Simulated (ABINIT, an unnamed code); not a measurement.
# SnS2 (Berndtite-2T): bands and cutoff in G0W0 with ABINIT, part 2 of 2

Aim: raise bands and screening cutoff together for SnS2 (Berndtite-2T) and follow gap.

ABINIT 10.8.3; PBEsol and many-body steps on it, plane waves. Known limits of the many-body steps: not at the basis limit; no spin-orbit coupling; coarse k mesh.

So far. Step 3 (Screening, 3×3×2 mesh, 42 bands, screening to 76.2 eV): Local fields lower ε∞ by 14 %. On a Γ-centred mesh this coarse the value itself is usually too large, while a short band sum pulls it down. Step 4 (42 bands, 76.2 eV): The gap on the mesh goes from 1.82 eV to 2.88 eV, a correction of +1.06 eV.

The database entry behind the starting cell differs from later determinations by our own check (c about 0.5 % short), so it need not match the best structure at ambient conditions.

## 6. 98 bands, 141.5 eV

This step: G0W0 on PBEsol, plane waves, norm-conserving pseudopotentials.

run.abi reads:

```
acell 3*1.0 Angstrom
rprim 
  3.639000000016 -0.000000000004 0.000000000000
  -1.819500000005 3.151466444388 0.000000000000
  0.000000000000 0.000000000000 5.868000000000
ntypat 2
znucl 50 16
natom 3
typat 1 2 2
xred 
  0.000000000000 0.000000000000 0.000000000000
  0.333333333333 0.666666666667 0.250000000000
  0.666666666667 0.333333333333 0.750000000000
pp_dirpath "pseudos"
pseudos "Sn.upf, S.upf"
ecut 38
ngkpt 3 3 2
nshiftk 1
shiftk 0 0 0
kptopt 1
chksymbreak 0
istwfk *1
occopt 1
irdwfk 1
optdriver 4
nband 98
gwcalctyp 0
ecutsigx 38
symsigma 1
nkptgw 2
kptgw 
  0.0000000000 0.0000000000 0.0000000000
  0.3333333333 0.0000000000 0.5000000000
bdgw 
  15 19
  16 19
ecuteps 5.2
irdscr 1
ppmodel 1
indata_prefix "in"
outdata_prefix "out"
tmpdata_prefix "tmp"
```

Command:

```bash
OMP_NUM_THREADS=1 mpirun -n 4 abinit run.abi > log
```

Numbers of over 12 decimals in the logs are rounded to 6 here.

Output:

```text
.Version 10.8.3 of ABINIT. v10.8.2 released Aug 2026.

 Symmetries : space group P-3 m 1 (#164); Bravais hP (primitive hexag.)
[... echo of the input left out ...]
== DATASET  1 ==================================================================
-   mpi_nproc: 4, omp_nthreads: 1 (-1 if OMP is not activated)

--- !DatasetInfo
iteration_state: {dtset: 1, }
dimensions: {natom: 3, nkpt: 6, mband: 98, nsppol: 1, nspinor: 1, nspden: 1, mpw: 5155, }
cutoff_energies: {ecut:  38.0, pawecutdg:  -1.0, }
electrons: {nelect:   3.40000000E+01, charge:   0.00000000E+00, occopt:   1.00000000E+00, tsmear:   1.00000000E-02, }

 SIGMA: Calculation of the GW corrections

 Based on a program developped by R.W. Godby, V. Olevano, G. Onida, and L. Reining.
 Incorporated in ABINIT by V. Olevano, G.-M. Rignanese, and M. Torrent.
.Using double precision arithmetic ; gwpc =  8

[... cell and pseudopotentials left out ...]
--------------------------------------------------------------------------------

 ==== K-mesh for the wavefunctions ====
 Number of points in the irreducible wedge :     6
[... list of points left out ...]
 Together with 12 symmetry operations and time-reversal symmetry
 yields    18 points in the full Brillouin Zone.

 ==== Q-mesh for screening function ====
 Number of points in the irreducible wedge :     6
[... list of points left out ...]
 Together with 12 symmetry operations and time-reversal symmetry
 yields    18 points in the full Brillouin Zone.

 vcoul_init : cutoff-mode = AUXILIARY_FUNCTION
 q-points for optical limit:   1
     1)      0.000010    0.000020    0.000030
 setmesh: FFT mesh size selected  =    36x   36x   64
          total number of points  =        82944

 Number of electrons calculated from density =   34.0000; Expected =   34.0000
[...]
number of omega for Sigma on real axis              0
 max omega for Sigma on real axis  [eV]           0.00
 zcut for avoiding poles [eV]                     0.10

 EPSILON^-1 parameters (SCR file):
 dimension of the eps^-1 matrix on file            263
 dimension of the eps^-1 matrix used               263
 number of plane-waves for wavefunctions          5155
 number of bands                                    98
 number of q-points in IBZ                           6
 number of frequencies                               2
 number of real frequencies                          1
 number of imag frequencies                          1

 matrix elements of self-energy operator (all in [eV])

 Perturbative Calculation

--- !SelfEnergy_ee
iteration_state: {dtset: 1, }
kpoint     : [   0.000,    0.000,    0.000, ]
spin       : 1
KS_gap     :    1.859
QP_gap     :    2.865
Delta_QP_KS:    1.005
data: !SigmaeeData |
     Band     E0 <VxcDFT>   SigX SigC(E0)      Z dSigC/dE  Sig(E)    E-E0       E
       15   4.435 -13.574 -16.290   2.276   0.770  -0.299 -13.913  -0.339   4.096
       16   4.435 -13.574 -16.290   2.276   0.770  -0.299 -13.913  -0.339   4.096
       17   4.824 -13.400 -16.051   2.182   0.770  -0.298 -13.762  -0.361   4.463
[...]
--- !SelfEnergy_ee
iteration_state: {dtset: 1, }
kpoint     : [   0.333,    0.000,    0.500, ]
spin       : 1
KS_gap     :    2.369
QP_gap     :    3.357
Delta_QP_KS:    0.988
data: !SigmaeeData |
     Band     E0 <VxcDFT>   SigX SigC(E0)      Z dSigC/dE  Sig(E)    E-E0       E
[...]
18   6.643 -12.888  -8.910  -3.197   0.795  -0.257 -12.266   0.621   7.264
       19   9.670 -11.087  -6.245  -4.144   0.803  -0.246 -10.526   0.560  10.230

== END DATASET(S) ==============================================================
================================================================================

 -outvars: echo values of variables after computation  --------
           etotal      0.0000000000E+00
            nband          98
             nkpt           6
          spgroup         164
 [... the other variables as echoed above ...]

 Calculation completed.
```

Numbers from this step:

- G0W0 gap on the points computed: 2.801 eV
- starting gap on the mesh: 1.819 eV
- k of the valence top: 0, 0, 0
- k of the conduction bottom: 0.3333, 0, 0.5
- Z at the valence top: 0.77
- Z at the conduction bottom: 0.795
- least direct G0W0 gap on the computed points: 2.864 eV

Against G0W0 in ABINIT (3×3×2 mesh, 42 bands, screening to 76.2 eV, Godby-Needs plasmon pole), the gap moves by −0.075 eV.

## 7. Screening, 3×3×2 mesh, 217 bands, screening to 217.7 eV

This step: RPA screening on PBEsol, plane waves, norm-conserving pseudopotentials.

Edit run.abi of step 6 so:

```diff
@@ -24,17 +24,8 @@
 irdwfk 1
-optdriver 4
-nband 98
-gwcalctyp 0
-ecutsigx 38
-symsigma 1
-nkptgw 2
-kptgw 
-  0.0000000000 0.0000000000 0.0000000000
-  0.3333333333 0.0000000000 0.5000000000
-bdgw 
-  15 19
-  16 19
-ecuteps 5.2
-irdscr 1
-ppmodel 1
+optdriver 3
+nband 217
+ecuteps 8
+inclvkb 2
+awtr 1
+symchi 1
 indata_prefix "in"
```

Output:

```text
.Version 10.8.3 of ABINIT. v10.8.2 released Aug 2026.

 Symmetries : space group P-3 m 1 (#164); Bravais hP (primitive hexag.)
[... echo of the input left out ...]
== DATASET  1 ==================================================================
-   mpi_nproc: 4, omp_nthreads: 1 (-1 if OMP is not activated)

--- !DatasetInfo
iteration_state: {dtset: 1, }
dimensions: {natom: 3, nkpt: 6, mband: 217, nsppol: 1, nspinor: 1, nspden: 1, mpw: 5155, }
cutoff_energies: {ecut:  38.0, pawecutdg:  -1.0, }
[...]
--------------------------------------------------------------------------------
[... chi0 elements left out ...]
 For q-point:  0.000010 0.000020 0.000030
  dielectric constant =  11.8898
  dielectric constant without local fields =  13.7777

  Average fulfillment of the sum rule on Im[epsilon] for q-point    1 :     77.48  [%]
[... wings left out ...]
  q-point number  2        q = ( 0.333333, 0.000000, 0.000000) [r.l.u.]
--------------------------------------------------------------------------------
[... chi0 elements left out ...]
  Average fulfillment of the sum rule on Im[epsilon] for q-point    2 :     80.95  [%]

 [... 4 further q-points ...]
```

This step gave:

```
ε∞ with local fields, on this mesh, along the program's q direction : 11.89
the same without local fields                                       : 13.78
plasma frequency                                                    : 26.39 eV
plane waves in the screening matrix                                 : 513
```

## 8. 217 bands, 217.7 eV

This step: G0W0 on PBEsol, plane waves, norm-conserving pseudopotentials.

Edit run.abi of step 7 so:

```diff
@@ -24,8 +24,17 @@
 irdwfk 1
-optdriver 3
+optdriver 4
 nband 217
+gwcalctyp 0
+ecutsigx 38
+symsigma 1
+nkptgw 2
+kptgw 
+  0.0000000000 0.0000000000 0.0000000000
+  0.3333333333 0.0000000000 0.5000000000
+bdgw 
+  15 19
+  16 19
 ecuteps 8
-inclvkb 2
-awtr 1
-symchi 1
+irdscr 1
+ppmodel 1
 indata_prefix "in"
```

Output:

```text
.Version 10.8.3 of ABINIT. v10.8.2 released Aug 2026.

 Symmetries : space group P-3 m 1 (#164); Bravais hP (primitive hexag.)
[... echo of the input left out ...]
== DATASET  1 ==================================================================
-   mpi_nproc: 4, omp_nthreads: 1 (-1 if OMP is not activated)

--- !DatasetInfo
iteration_state: {dtset: 1, }
dimensions: {natom: 3, nkpt: 6, mband: 217, nsppol: 1, nspinor: 1, nspden: 1, mpw: 5155, }
cutoff_energies: {ecut:  38.0, pawecutdg:  -1.0, }
[...]
Band     E0 <VxcDFT>   SigX SigC(E0)      Z dSigC/dE  Sig(E)    E-E0       E
[...]
18   6.643 -12.888  -8.910  -3.558   0.794  -0.260 -12.554   0.334   6.977
       19   9.670 -11.087  -6.245  -4.435   0.803  -0.245 -10.760   0.327   9.997

== END DATASET(S) ==============================================================
================================================================================

 -outvars: echo values of variables after computation  --------
           etotal      0.0000000000E+00
            nband         217
             nkpt           6
          spgroup         164
 [... the other variables as echoed above ...]

 Calculation completed.
```

Numbers from this step:

```yaml
g0w0_gap_on_the_points_computed: 2.83 eV
starting_gap_on_the_mesh: 1.819 eV
k_of_the_valence_top: 0, 0, 0
k_of_the_conduction_bottom: 0.3333, 0, 0.5
least_direct_g0w0_gap_on_the_computed_points: 2.893 eV
```

Against G0W0 in ABINIT (3×3×2 mesh, 98 bands, screening to 141.5 eV, Godby-Needs plasmon pole), the gap moves by +0.029 eV.

## 9. Side by side

| run | mesh | bands | screening cutoff (eV) | DFT gap (eV) | gap on the mesh (eV) | direct (eV) | ε∞ used |
| --- | --- | --- | --- | --- | --- | --- | --- |
| 42 bands, 76.2 eV | 3×3×2 | 42 | 76.2 | 1.819 | 2.876 | 2.949 | 11.83 |
| 98 bands, 141.5 eV | 3×3×2 | 98 | 141.5 | 1.819 | 2.801 | 2.864 | 11.86 |
| 217 bands, 217.7 eV | 3×3×2 | 217 | 217.7 | 1.819 | 2.830 | 2.893 | 11.89 |

## 10. What came out

| Quantity | Value |
| --- | --- |
| 42 bands, 76.2 eV | 2.876 eV |
| 98 bands, 141.5 eV | 2.801 eV |
| 217 bands, 217.7 eV | 2.830 eV |
| known limits | not at the basis limit; no spin-orbit coupling; coarse k mesh |

**Reading.** From the first rung to the last the gap moves by −0.05 eV. The gap turns back along the series, so no limit is drawn from it. In the G0W0 runs levels were corrected at 2 k points alone, so a gap called «on the mesh» is the least over those, and an edge elsewhere would be missed. A denser mesh or path gives a starting gap of 1.32 eV: the GW mesh misses a band edge, so its gaps are not the fundamental one. The 3×3×2 mesh is coarse for this cell, which bears on the long-range parts of exchange and screening. The many-body steps are scalar-relativistic: spin-orbit coupling is not in them.

[Paths, hosts, dates, memory and timing lines, banners, echoed tables and standing remarks are left out of the program output.]

[Logs are printed without paths, hosts, clocks, repeated set-up lines and the standing remarks that a program may print on its own settings, such as how far it seeks lower states.]

[Runs of the session that timed out or met a known fault of the program may be left out.]

[Hosts, paths, dates, database ids (printed as entryN), source tags and the programs' standing remarks are cut or masked in the printed files.]

[G0W0 gaps are taken among the corrected bands and points alone; a level outside them can change the order at an edge.]

[Where the unnamed code stands beside ABINIT at settings called matched, ABINIT's density can come from a denser mesh and the files from another edition; pairs whose starting gaps differed by over 0.03 eV were left out, so agreement reads better than it is.]
